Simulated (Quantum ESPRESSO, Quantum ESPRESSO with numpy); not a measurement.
# Calculated records

```
! title: What limits the mobility in CuCl
! method: DFT LDA, scalar-relativistic, plane waves, GBRV ultrasoft pseudopotentials
! program: Quantum ESPRESSO 7.5 and Quantum ESPRESSO with numpy post-processing
! settings of one run: cutoff 45 Ry, 12×12×12 k-mesh, fixed occupations, acoustic sum rule “simple”, q direction (1, 0, 0)
! notes: The continuum model cannot tell whether a carrier traps itself on a few atoms, as holes do in many halides and oxides. Two models stand side by side: the polaron model dresses the carrier and counts polar modes alone, while the relaxation-time model keeps the bare mass and adds acoustic and impurity scattering, so their mobilities need not agree. Hellwarth’s formula also reads low where kT is well under the phonon energy, by about 3kT/2ħω. These are closed-form models on parabolic, isotropic bands, good for trends. They leave out intervalley, optical deformation and piezoelectric scattering, so where polar coupling is weak the mobilities can be several times too high, for holes up to ten times. Semilocal functionals usually give gaps that are too small, and light masses that are too light along with them. Without spin–orbit coupling the valence top is threefold; the coupling would split off one band and change the heavy-hole masses.
! electron polaron: α = 0.356, binding 9.74 meV, Hellwarth mobility (polar modes) 493 cm²/Vs at 300 K
! hole polaron: α = 1.05, binding 29 meV, Hellwarth mobility (polar modes) 22 cm²/Vs at 300 K
! electron mobility, model, 300 K, 1e17 cm⁻³: 423 cm²/Vs
! hole mobility, model, 300 K, 1e17 cm⁻³: 21.4 cm²/Vs
! electron hydrogenic level: 49.7 meV, effective-mass donor or acceptor, conductivity mass and static constant
! electron bohr radius: 19.6 Å
! Fröhlich estimate of the gap shift: -38.2 meV, zero-point, weak-coupling estimate
CELL_PARAMETERS angstrom
1.83922 1.06187 3.00343
-1.83922 1.06187 3.00343
0.00000 -2.12375 3.00343
ATOMIC_POSITIONS crystal
Cu 0.99151 0.99151 0.99151
Cl 0.24151 0.24151 0.24151
```

Wall times in the study that this comes from, which may hold more runs than are used here (LDA, CuCl, 2 atoms, cutoff 45 Ry), on shared hosts:

| program | run | k-mesh | dense mesh | hardware | runs | wall time |
| --- | --- | --- | --- | --- | --- | --- |
| Quantum ESPRESSO's pw.x | SCF | 6×6×6 | – | 4 MPI ranks of Intel Xeon Platinum 8488C (Sapphire Rapids) | 3 | 4.2 to 5.1 s each |
| Quantum ESPRESSO's pw.x | cell relaxation | 12×12×12 | – | 4 MPI ranks of Intel Xeon Platinum 8488C (Sapphire Rapids) | 1 | 3.5 min |
| Quantum ESPRESSO's pw.x | SCF | 12×12×12 | – | 4 MPI ranks of Intel Xeon Platinum 8488C (Sapphire Rapids) | 1 | 20 s |
| Quantum ESPRESSO's pw.x | states at fixed density | 22×22×22 | 22×22×22 | 4 MPI ranks of Intel Xeon Platinum 8488C (Sapphire Rapids) | 1 | 61 s |
| Quantum ESPRESSO's pw.x | bands at fixed density | – | – | 4 MPI ranks of Intel Xeon Platinum 8488C (Sapphire Rapids) | 8 | 1.8 to 7.6 s each |
| Quantum ESPRESSO's pw.x | relaxation of atoms | 6×6×6 | – | 4 MPI ranks of Intel Xeon Platinum 8488C (Sapphire Rapids) | 4 | 14 to 48 s each |
| Quantum ESPRESSO's ph.x | phonons by linear response | 12×12×12 | – | 4 MPI ranks of Intel Xeon Platinum 8488C (Sapphire Rapids) | 1 | 7.1 min |
| Quantum ESPRESSO's dynmat.x | zone-centre modes, IR and Raman | 12×12×12 | – | 1 thread of Intel Xeon Platinum 8488C (Sapphire Rapids) | 2 | 0.64 to 0.66 s each |

Each time is that of one step. Some steps read the files of earlier runs, which need not all be listed here.

[Launcher and loader lines and one remark on files are left out of these logs.]

[Logs are printed without paths, hosts, clocks, repeated set-up lines and the standing remarks that a program may print on its own settings, such as how far it seeks lower states.]

[Hosts, paths, dates, database ids (printed as entryN), source tags and the programs' standing remarks are cut or masked in the printed files.]
